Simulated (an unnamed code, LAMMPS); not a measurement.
**What do other settings change for aqueous H3O+ and Cl-, 1.7 mol of acid per kg of water at 280 K (208 atoms)?**

Density of this cell: 1.03 g/cm³. The cell holds 208 atoms: 68 O, 138 H and 2 Cl. Its edges and angles: a = 12.799 Å, b = 12.799 Å, c = 12.799 Å, α = 90.0°, β = 90.0°, γ = 90.0°. 66 H2O, 2 H3O+, 2 Cl- placed at random, at 1.03 g/cm³; overlaps pushed apart, then 10 ps at 420 K with Joung-Cheatham ions (J. Phys. Chem. B 112, 9020 (2008)); MMFF94 bonds, angles, torsions, charges and radii (Halgren, J. Comput. Chem. 17, 490 (1996)) in harmonic and 12-6 forms; SPC/E water (Berendsen, Grigera and Straatsma, J. Phys. Chem. 91, 6269 (1987)). Snapshot after 20 ps at 280 K and fixed volume.

Geometry: as in the input.

Reference run: Kohn-Sham DFT, PBE+D3(BJ), PAW (set soft_2), plane waves (unnamed code), cutoff 420 eV, Γ point, fixed occupations.

| Item | Value |
| --- | --- |
| r.m.s. force component | 0.5215 eV/Å |
| pressure | -2.616 GPa |
| gap (highest filled to lowest empty level) | 3.933 eV |
| SCF cycles | 9 |
| time | 31 s on 4 threads of Intel Xeon 6975P-C (Granite Rapids), shared host |

Variants, in no order:
A. functional HSE06+D3(BJ)
B. cutoff 500 eV
C. k-mesh 2×2×2
D. cutoff 350 eV

**Question.** Rank the variants by how far their forces lie from the reference's, least first.

C, B, D, A.

```
                   variant  Δ force, r.m.s. (meV/Å)  share of r.m.s. force (%)
           C. k-mesh 2×2×2                    0.386                      0.074
          B. cutoff 500 eV                     5.84                       1.12
          D. cutoff 350 eV                     9.24                       1.77
A. functional HSE06+D3(BJ)                      353                       67.7
```

[Logs are printed without paths, hosts, clocks, repeated set-up lines and the standing remarks that a program may print on its own settings, such as how far it seeks lower states.]

[Hosts, paths, dates, database ids (printed as entryN), source tags and the programs' standing remarks are cut or masked in the printed files.]

[The MMFF94 radii named for the starting cell were scaled by 0.96; in molecules described by MMFF94, hydrogen bound to N, O or S took a small fixed 12-6 site in their place.]
